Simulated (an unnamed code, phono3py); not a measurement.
**Scattering channels in RbCl (Fm-3m), one at a time**

The second- and third-order constants of RbCl come from an earlier supercell run; what does phono3py make of them?

What experiment has found for this phase:
- thermal conductivity 2.8 W/m/K near room temperature (given in “Combining the AFLOW GIBBS and Elastic Libraries to efficiently and robustly screen thermo-mechanical properties of solids”, 2017, arXiv:1611.05714)

Method: DFT LDA, scalar-relativistic, plane waves, PAW; phono3py on the unnamed code's force constants, in phono3py 4.10.0.

Most raw output is cut from this account.

The database entry behind the starting cell differs from later determinations by our own check (about 0.5 % short), so it need not match the best structure at ambient conditions.

### 1. The structure

Symmetry: Fm-3m, No. 225, cubic system. Conventional cell: a = 6.377 Å, b = 6.377 Å, c = 6.377 Å, α = 90.00°, β = 90.00°, γ = 90.00°. Nearest to Rb lie 6 Cl at 3.19 Å. Cl has 6 Rb at 3.19 Å nearest. Farther neighbours and most contacts between anions are not listed.

### 2. Relaxation-time solution

The base run: each mode relaxes on its own with natural isotopes, and rates are split into normal and umklapp parts.

phono3py.yaml

```yaml
phono3py:
  version: "4.10.0"
  frequency_unit_conversion_factor: 15.633302
  symmetry_tolerance: 1.00000e-05

physical_unit:
  atomic_mass: "AMU"
  length: "angstrom"

space_group:
  type: "Fm-3m"
  number: 225
  Hall_symbol: "-F 4 2 3"

primitive_matrix:
- [  1.000000000000000,  0.000000000000000,  0.000000000000000 ]
- [  0.000000000000000,  1.000000000000000,  0.000000000000000 ]
- [  0.000000000000000,  0.000000000000000,  1.000000000000000 ]

supercell_matrix:
- [   3,   0,   0 ]
- [   0,   3,   0 ]
- [   0,   0,   3 ]

# [primitive_cell block left out]
unit_cell:
  lattice:
  - [     0.000000000000000,     3.188540650900000,     3.188540650900000 ] # a
  - [     3.188540650900000,     0.000000000000000,     3.188540650900000 ] # b
  - [     3.188540650900000,     3.188540650900000,     0.000000000000000 ] # c
  points:
  - symbol: Rb # 1
    coordinates: [  0.000000000000000,  0.000000000000000,  0.000000000000000 ]
    mass: 85.467800
    reduced_to: 1
  - symbol: Cl # 2
    coordinates: [  0.500000000000000,  0.500000000000000,  0.500000000000000 ]
    mass: 35.450000
    reduced_to: 2

# [supercell block left out]
phonon_supercell_matrix:
- [   6,   0,   0 ]
- [   0,   6,   0 ]
- [   0,   0,   6 ]

# [phonon_primitive_cell block left out]
# [phonon_supercell block left out]
nac:
  born_effective_charge:
  - # 1 (Rb)
    - [  1.157822255154862,  0.000000000000000,  0.000000000000000 ]
    - [  0.000000000000000,  1.157822255154862,  0.000000000000000 ]
    - [  0.000000000000000,  0.000000000000000,  1.157822255154862 ]
  - # 2 (Cl)
    - [ -1.157822255154862,  0.000000000000000,  0.000000000000000 ]
    - [  0.000000000000000, -1.157822255154862,  0.000000000000000 ]
    - [  0.000000000000000,  0.000000000000000, -1.157822255154862 ]
  dielectric_constant:
    - [  2.518556897856578,  0.000000000000000,  0.000000000000000 ]
    - [  0.000000000000000,  2.518556897856579,  0.000000000000000 ]
    - [  0.000000000000000,  0.000000000000000,  2.518556897856579 ]
  unit_conversion_factor: 14.399645
```

The run is started by

```sh
> phono3py phono3py.yaml --mesh 17 17 17 --br --isotope --nu --ts 100 150 200 300 400 500
```

Run time: 9.6 s. Hardware: 16 threads of Arm Neoverse V2, shared host; peak memory 0.22 GiB; 94 s of CPU time.

This step gave:

* κ at 300 K: 4.963 W/m/K
* κ xx, yy, zz at 300 K: 4.963, 4.963, 4.963 W/m/K
* normal share of three-phonon scattering at 300 K: 0.569

W/m/K. Kappa, by row:

| T (K) | xx | yy | zz | yz | xz | xy |
| --- | --- | --- | --- | --- | --- | --- |
| 100 | 15.86 | 15.86 | 15.86 | 0 | 0 | 0 |
| 150 | 10.14 | 10.14 | 10.14 | 0 | 0 | 0 |
| 200 | 7.503 | 7.503 | 7.503 | 0 | 0 | 0 |
| 300 | 4.963 | 4.963 | 4.963 | 0 | 0 | 0 |
| 400 | 3.716 | 3.716 | 3.716 | 0 | 0 | 0 |
| 500 | 2.972 | 2.972 | 2.972 | 0 | 0 | 0 |

Lattice thermal conductivity, xx against temperature:

| temperature (K) | lattice thermal conductivity, xx (W/m/K) |
| --- | --- |
| 100 | 15.9 |
| 150 | 10.1 |
| 200 | 7.50 |
| 300 | 4.96 |
| 400 | 3.72 |
| 500 | 2.97 |

Mean scattering rate at 300 K against frequency:

| frequency (THz) | normal (1/ps) | umklapp (1/ps) |
| --- | --- | --- |
| 0.11 | - | - |
| 0.34 | 0.0221 | 0.00168 |
| 0.57 | 0.0387 | 0.00757 |
| 0.80 | 0.0689 | 0.015 |
| 1.03 | 0.0629 | 0.0174 |
| 1.25 | 0.0632 | 0.025 |
| 1.48 | 0.0667 | 0.0414 |
| 1.71 | 0.068 | 0.0644 |
| 1.94 | 0.0728 | 0.0994 |
| 2.17 | 0.0977 | 0.101 |
| 2.39 | 0.122 | 0.114 |
| 2.62 | 0.153 | 0.116 |
| 2.85 | 0.19 | 0.12 |
| 3.08 | 0.245 | 0.213 |
| 3.31 | 0.38 | 0.271 |
| 3.53 | 0.383 | 0.135 |
| 3.76 | 0.284 | 0.144 |
| 3.99 | 0.201 | 0.149 |
| 4.22 | 0.187 | 0.187 |
| 4.45 | 0.337 | 0.196 |
| 4.67 | 0.604 | 0.176 |
| 4.90 | 1.1 | 0.204 |
| 5.13 | 1.93 | 0.324 |
| 5.36 | 3.66 | 0.314 |

The base value at 300 K is 4.96 W/(m K).

The lattice thermal conductivity, xx is 4.96 W/m/K at 300 K, going as T^-1.0 above 200 K.

### 3. Two programs, one set of constants

This step: DFT LDA, scalar-relativistic, plane waves, PAW (unnamed code).

The unnamed code's figure includes its coherence part. Comparison, by row:

| T (K) | unnamed-code RTA (W/m/K) | phono3py RTA (W/m/K) | difference (%) |
| --- | --- | --- | --- |
| 100 | 15.95 | 15.86 | -0.56 |
| 150 | 10.21 | 10.14 | -0.69 |
| 200 | 7.565 | 7.503 | -0.82 |
| 300 | 5.024 | 4.963 | -1.21 |
| 400 | 3.781 | 3.716 | -1.72 |
| 500 | 3.041 | 2.972 | -2.27 |

### 4. Without isotopes, third order supercell 3×3×3, supercell 6×6×6

Leaving out the isotope term shows how much the natural mass disorder scatters.

This step: DFT LDA, scalar-relativistic, plane waves, PAW; phono3py on the unnamed code's force constants (phono3py 4.10.0).

phono3py.yaml is that of step 2.

The run is started by

```sh
> phono3py phono3py.yaml --mesh 17 17 17 --br --ts 100 150 200 300 400 500
```

The job ended after 8.5 s (16 threads; peak memory 0.22 GiB; 85 s of CPU time).

This step gave:

| Quantity | Value |
| --- | --- |
| κ at 300 K | 5.03 W/m/K |
| κ xx, yy, zz at 300 K | 5.03, 5.03, 5.03 W/m/K |

W/m/K. Kappa, by row:

| T (K) | xx | yy | zz | yz | xz | xy |
| --- | --- | --- | --- | --- | --- | --- |
| 100 | 16.45 | 16.45 | 16.45 | 0 | 0 | 0 |
| 150 | 10.4 | 10.4 | 10.4 | 0 | 0 | 0 |
| 200 | 7.649 | 7.649 | 7.649 | 0 | 0 | 0 |
| 300 | 5.03 | 5.03 | 5.03 | 0 | 0 | 0 |
| 400 | 3.754 | 3.754 | 3.754 | 0 | 0 | 0 |
| 500 | 2.997 | 2.997 | 2.997 | 0 | 0 | 0 |

κ at 300 K goes from 4.96 in the base run to 5.03 W/(m K).

### 5. Another q-mesh, third order supercell 3×3×3, supercell 6×6×6

The q-mesh of the transport sums changes, with the same scattering terms.

phono3py.yaml is that of step 4.

The run is started by

```sh
> phono3py phono3py.yaml --mesh 3 3 3 --br --isotope --ts 100 300
```

Wall time 2.8 s (16 threads); peak memory 0.22 GiB.

This step gave:

```
κ at 300 K            : 3.133 W/m/K
κ xx, yy, zz at 300 K : 3.133, 3.133, 3.133 W/m/K
```

W/m/K. Kappa, by row:

| T (K) | xx | yy | zz | yz | xz | xy |
| --- | --- | --- | --- | --- | --- | --- |
| 100 | 9.135 | 9.135 | 9.135 | 0 | 0 | 0 |
| 300 | 3.133 | 3.133 | 3.133 | 0 | 0 | 0 |

This mesh is too coarse for the transport sums: κ at 300 K comes out at 3.13 against 4.96 W/(m K) in the base run.

### 6. Another q-mesh, third order supercell 3×3×3, supercell 6×6×6 (run 2)

phono3py.yaml is that of step 5.

The run is started by

```sh
> phono3py phono3py.yaml --mesh 5 5 5 --br --isotope --ts 100 300
```

It took 2.8 s on 16 threads; peak memory 0.22 GiB; 3 s of CPU time.

W/m/K. Kappa, by row:

| T (K) | xx | yy | zz | yz | xz | xy |
| --- | --- | --- | --- | --- | --- | --- |
| 100 | 13.46 | 13.46 | 13.46 | 0 | 0 | 0 |
| 300 | 4.437 | 4.437 | 4.437 | 0 | 0 | 0 |

κ at 300 K goes from 4.96 in the base run to 4.44 W/(m K).

### 7. Another q-mesh, third order supercell 3×3×3, supercell 6×6×6 (run 3)

phono3py.yaml is that of step 6.

The run is started by

```sh
> phono3py phono3py.yaml --mesh 9 9 9 --br --isotope --ts 100 300
```

Run time: 3.2 s. Hardware: 16 threads; peak memory 0.22 GiB; 5.7 s of CPU time.

W/m/K. Kappa, by row:

| T (K) | xx | yy | zz | yz | xz | xy |
| --- | --- | --- | --- | --- | --- | --- |
| 100 | 15.98 | 15.98 | 15.98 | 0 | 0 | 0 |
| 300 | 5.035 | 5.035 | 5.035 | 0 | 0 | 0 |

κ at 300 K goes from 4.96 in the base run to 5.04 W/(m K).

### 8. Another q-mesh, third order supercell 3×3×3, supercell 6×6×6 (run 4)

phono3py.yaml is that of step 7.

The run is started by

```sh
> phono3py phono3py.yaml --mesh 11 11 11 --br --isotope --ts 100 300
```

The job ended after 3.8 s (16 threads; peak memory 0.22 GiB).

W/m/K. Kappa, by row:

| T (K) | xx | yy | zz | yz | xz | xy |
| --- | --- | --- | --- | --- | --- | --- |
| 100 | 16.07 | 16.07 | 16.07 | 0 | 0 | 0 |
| 300 | 5.047 | 5.047 | 5.047 | 0 | 0 | 0 |

κ at 300 K goes from 4.96 in the base run to 5.05 W/(m K).

### 9. Another q-mesh, third order supercell 3×3×3, supercell 6×6×6 (run 5)

phono3py.yaml is that of step 8.

The run is started by

```sh
> phono3py phono3py.yaml --mesh 15 15 15 --br --isotope --ts 100 300
```

Wall time 7.2 s (16 threads); peak memory 0.22 GiB; 49 s of CPU time.

κ at 300 K goes from 4.96 in the base run to 4.94 W/(m K).

### 10. Another q-mesh, third order supercell 3×3×3, supercell 6×6×6 (run 6)

phono3py.yaml is that of step 9.

The run is started by

```sh
> phono3py phono3py.yaml --mesh 19 19 19 --br --isotope --ts 100 300
```

Elapsed: 18 s, on 16 threads; peak memory 0.22 GiB.

W/m/K. Kappa, by row:

| T (K) | xx | yy | zz | yz | xz | xy |
| --- | --- | --- | --- | --- | --- | --- |
| 100 | 15.97 | 15.97 | 15.97 | 0 | 0 | 0 |
| 300 | 4.992 | 4.992 | 4.992 | 0 | 0 | 0 |

κ at 300 K goes from 4.96 in the base run to 4.99 W/(m K).

### 11. Another q-mesh, third order supercell 3×3×3, supercell 6×6×6 (run 7)

phono3py.yaml is that of step 10.

The run is started by

```sh
> phono3py phono3py.yaml --mesh 25 25 25 --br --isotope --ts 100 300
```

Elapsed: 75 s, on 16 threads; peak memory 0.22 GiB.

W/m/K. Kappa, by row:

| T (K) | xx | yy | zz | yz | xz | xy |
| --- | --- | --- | --- | --- | --- | --- |
| 100 | 15.97 | 15.97 | 15.97 | 0 | 0 | 0 |
| 300 | 4.982 | 4.982 | 4.982 | 0 | 0 | 0 |

κ at 300 K goes from 4.96 in the base run to 4.98 W/(m K).

### 12. Another q-mesh, third order supercell 3×3×3, supercell 6×6×6 (run 8)

phono3py.yaml is that of step 11.

The run is started by

```sh
> phono3py phono3py.yaml --mesh 31 31 31 --br --isotope --ts 100 300
```

Elapsed: 4.1 min, on 16 threads; peak memory 0.22 GiB; 51 min of CPU time.

W/m/K. Kappa, by row:

| T (K) | xx | yy | zz | yz | xz | xy |
| --- | --- | --- | --- | --- | --- | --- |
| 100 | 15.95 | 15.95 | 15.95 | 0 | 0 | 0 |
| 300 | 4.969 | 4.969 | 4.969 | 0 | 0 | 0 |

κ at 300 K goes from 4.96 in the base run to 4.97 W/(m K).

### 13. Mesh convergence

This step: DFT LDA, scalar-relativistic, plane waves, PAW (phono3py 4.10.0).

Series, by row:

| mesh points along each axis | kappa at 100 K (W/m/K) | kappa at 300 K (W/m/K) | seconds |
| --- | --- | --- | --- |
| 3 | 9.135 | 3.133 | 2.77 |
| 5 | 13.46 | 4.437 | 2.81 |
| 9 | 15.98 | 5.035 | 3.24 |
| 11 | 16.07 | 5.047 | 3.84 |
| 15 | 15.77 | 4.938 | 7.22 |
| 19 | 15.97 | 4.992 | 17.99 |
| 25 | 15.97 | 4.982 | 74.77 |
| 31 | 15.95 | 4.969 | 248.2 |

### 14. Boundary scattering, third order supercell 3×3×3, supercell 6×6×6

A boundary term v/L is added to each rate, a simple model of grains or a thin sample.

This step: DFT LDA, scalar-relativistic, plane waves, PAW; phono3py on the unnamed code's force constants (phono3py 4.10.0).

phono3py.yaml is that of step 12.

The run is started by

```sh
> phono3py phono3py.yaml --mesh 17 17 17 --br --isotope --boundary-mfp 0.03 --ts 100 150 200 300 400 500
```

Wall time 11 s (16 threads); peak memory 0.22 GiB.

Numbers from this step:

```yaml
kappa_at_300_k: 2.883 W/m/K
kappa_xx_yy_zz_at_300_k: 2.883, 2.883, 2.883 W/m/K
```

W/m/K. Kappa, by row:

| T (K) | xx | yy | zz | yz | xz | xy |
| --- | --- | --- | --- | --- | --- | --- |
| 100 | 5.095 | 5.095 | 5.095 | 0 | 0 | 0 |
| 150 | 4.293 | 4.293 | 4.293 | 0 | 0 | 0 |
| 200 | 3.689 | 3.689 | 3.689 | 0 | 0 | 0 |
| 300 | 2.883 | 2.883 | 2.883 | 0 | 0 | 0 |
| 400 | 2.374 | 2.374 | 2.374 | 0 | 0 | 0 |
| 500 | 2.022 | 2.022 | 2.022 | 0 | 0 | 0 |

κ at 300 K goes from 4.96 in the base run to 2.88 W/(m K).

### 15. Boundary scattering, third order supercell 3×3×3, supercell 6×6×6 (run 2)

phono3py.yaml is that of step 14.

The run is started by

```sh
> phono3py phono3py.yaml --mesh 17 17 17 --br --isotope --boundary-mfp 0.1 --ts 100 150 200 300 400 500
```

It took 9.9 s on 16 threads; peak memory 0.22 GiB.

This step gave:

```yaml
kappa_at_300_k: 3.901 W/m/K
kappa_xx_yy_zz_at_300_k: 3.901, 3.901, 3.901 W/m/K
```

κ at 300 K goes from 4.96 in the base run to 3.90 W/(m K).

### 16. Direct solution of the linearised equation, third order supercell 3×3×3, supercell 6×6×6

Solving the linearised equation directly keeps the heat that normal processes pass on between modes; it is dearer, so the mesh may be smaller.

phono3py.yaml is that of step 15.

The run is started by

```sh
> phono3py phono3py.yaml --mesh 17 17 17 --lbte --isotope --ts 100 300
```

Wall time 81 s (16 threads); peak memory 0.28 GiB.

This step gave:

```
κ at 300 K            : 5.104 W/m/K
κ xx, yy, zz at 300 K : 5.104, 5.104, 5.104 W/m/K
```

W/m/K. Kappa, by row:

| T (K) | xx | yy | zz | yz | xz | xy | RTA mean |
| --- | --- | --- | --- | --- | --- | --- | --- |
| 100 | 16.29 | 16.29 | 16.29 | 0 | 0 | 0 | 15.86 |
| 300 | 5.104 | 5.104 | 5.104 | 0 | 0 | 0 | 4.963 |

κ at 300 K goes from 4.96 in the base run to 5.10 W/(m K).

### 17. Adding coherences, third order supercell 3×3×3, supercell 6×6×6

Close branches can carry heat by tunnelling between them, which the particle picture leaves out.

phono3py.yaml is that of step 16.

The run is started by

```sh
> phono3py phono3py.yaml --mesh 17 17 17 --br --isotope --tt smm19 --ts 100 150 200 300 400 500
```

Wall time 9.4 s (16 threads); peak memory 0.22 GiB; 91 s of CPU time.

Numbers from this step:

```yaml
kappa_at_300_k: 5.016 W/m/K
kappa_xx_yy_zz_at_300_k: 5.016, 5.016, 5.016 W/m/K
```

W/m/K. Kappa, by row:

| T (K) | xx | yy | zz | yz | xz | xy | intra mean | inter mean |
| --- | --- | --- | --- | --- | --- | --- | --- | --- |
| 100 | 15.92 | 15.92 | 15.92 | 0 | 0 | 0 | 15.86 | 0.05666 |
| 150 | 10.19 | 10.19 | 10.19 | 0 | 0 | 0 | 10.14 | 0.04903 |
| 200 | 7.551 | 7.551 | 7.551 | 0 | 0 | 0 | 7.503 | 0.04842 |
| 300 | 5.016 | 5.016 | 5.016 | 0 | 0 | 0 | 4.963 | 0.05248 |
| 400 | 3.775 | 3.775 | 3.775 | 0 | 0 | 0 | 3.716 | 0.05844 |
| 500 | 3.037 | 3.037 | 3.037 | 0 | 0 | 0 | 2.972 | 0.06464 |

κ at 300 K goes from 4.96 in the base run to 5.02 W/(m K).

### 18. Gaussian smearing, third order supercell 3×3×3, supercell 6×6×6

A Gaussian replaces the tetrahedron method for energy conservation; its width must match the mesh.

phono3py.yaml is that of step 17.

The run is started by

```sh
> phono3py phono3py.yaml --mesh 17 17 17 --br --isotope --sigma 0.03 --ts 100 300
```

The job ended after 8.2 s (16 threads; peak memory 0.22 GiB; 77 s of CPU time).

This step gave:

- κ at 300 K: 4.978 W/m/K
- κ xx, yy, zz at 300 K: 4.978, 4.978, 4.978 W/m/K

W/m/K. Kappa, by row:

| T (K) | xx | yy | zz | yz | xz | xy |
| --- | --- | --- | --- | --- | --- | --- |
| 100 | 15.9 | 15.9 | 15.9 | 0 | 0 | 0 |
| 300 | 4.978 | 4.978 | 4.978 | 0 | 0 | 0 |

With a width of 0.03 THz κ at 300 K is 4.98 W/(m K), +0.3 % from the tetrahedron value.

### 19. Gaussian smearing, third order supercell 3×3×3, supercell 6×6×6 (run 2)

phono3py.yaml is that of step 18.

The run is started by

```sh
> phono3py phono3py.yaml --mesh 17 17 17 --br --isotope --sigma 1 --ts 100 300
```

Wall time 8.2 s (16 threads); peak memory 0.22 GiB.

Numbers from this step:

```yaml
kappa_at_300_k: 5.439 W/m/K
kappa_xx_yy_zz_at_300_k: 5.439, 5.439, 5.439 W/m/K
```

W/m/K. Kappa, by row:

| T (K) | xx | yy | zz | yz | xz | xy |
| --- | --- | --- | --- | --- | --- | --- |
| 100 | 17.36 | 17.36 | 17.36 | 0 | 0 | 0 |
| 300 | 5.439 | 5.439 | 5.439 | 0 | 0 | 0 |

With a width of 1 THz κ at 300 K is 5.44 W/(m K), +9.6 % from the tetrahedron value; a width this large blurs energy conservation.

Between step 18 and this run (sigma 1 THz) the value for the κ at 300 K moves from 4.98 W/m/K to 5.44 W/m/K (+9 %).

### 20. Two-phonon phase space, third order supercell 3×3×3, supercell 6×6×6

The two-phonon density of states counts the channels open to a mode, without matrix elements.

phono3py.yaml is that of step 19.

The run is started by

```sh
> phono3py phono3py.yaml --mesh 19 19 19 --jdos --gp 0 --num-freq-points 80
```

Run time: 2.8 s. Hardware: 16 threads; peak memory 0.22 GiB.

The joint density of states at Gamma by frequency; read off at these points:

| frequency (THz) | absorption class (1/THz) | decay class (1/THz) |
| --- | --- | --- |
| 0.00 | 0 | 0 |
| 0.14 | 16.0 | 0.00101 |
| 0.42 | 9.54 | 0.00907 |
| 0.70 | 11.6 | 0.0433 |
| 1.11 | 7.97 | 0.136 |
| 1.53 | 10.3 | 0.284 |
| 1.67 | 11.3 | 0.349 |
| 1.95 | 8.76 | 0.517 |
| 2.23 | 10.5 | 0.778 |
| 2.64 | 6.96 | 1.25 |
| 3.06 | 3 | 1.56 |
| 3.48 | 1.20 | 2.35 |
| 3.76 | 0.669 | 4.16 |
| 4.18 | 0.406 | 4.25 |
| 4.59 | 0.228 | 3.68 |
| 4.87 | 0.130 | 4.42 |
| 5.29 | 0 | 6.81 |
| 5.71 | 0 | 9.81 |
| 6.12 | 0 | 10.8 |
| 6.40 | 0 | 9.31 |
| 6.82 | 0 | 6.73 |
| 7.24 | 0 | 3.39 |
| 7.52 | 0 | 3.93 |
| 7.93 | 0 | 7.20 |
| 8.35 | 0 | 6.14 |
| 8.77 | 0 | 1.92 |
| 9.05 | 0 | 1.33 |
| 9.46 | 0 | 0.245 |
| 9.88 | 0 | 0.167 |
| 10.30 | 0 | 0.117 |
| 10.58 | 0 | 0.0832 |
| 10.99 | 0 | 0 |

The most distinct maxima of the joint density of states at Gamma (absorption class) lie at 0.14, 0.70 and 1.67 THz, the highest at 0.14 THz.

### 21. Without the dipole term, third order supercell 3×3×3, supercell 6×6×6

Dropping the dipole term tests how much its part of the interpolation matters for κ.

phono3py.yaml is that of step 20.

The run is started by

```sh
> phono3py phono3py.yaml --mesh 17 17 17 --br --isotope --nonac --ts 100 300
```

Elapsed: 10 s, on 16 threads; peak memory 0.22 GiB.

Numbers from this step:

- κ at 300 K: 4.986 W/m/K
- κ xx, yy, zz at 300 K: 4.986, 4.986, 4.986 W/m/K

(Continued in part 2 of 2.)

[Logs are printed without paths, hosts, clocks, repeated set-up lines and the standing remarks that a program may print on its own settings, such as how far it seeks lower states.]

[Hosts, paths, dates, database ids (printed as entryN), source tags and the programs' standing remarks are cut or masked in the printed files.]

[A step with changed settings may run another functional than the one named; its input shows which.]
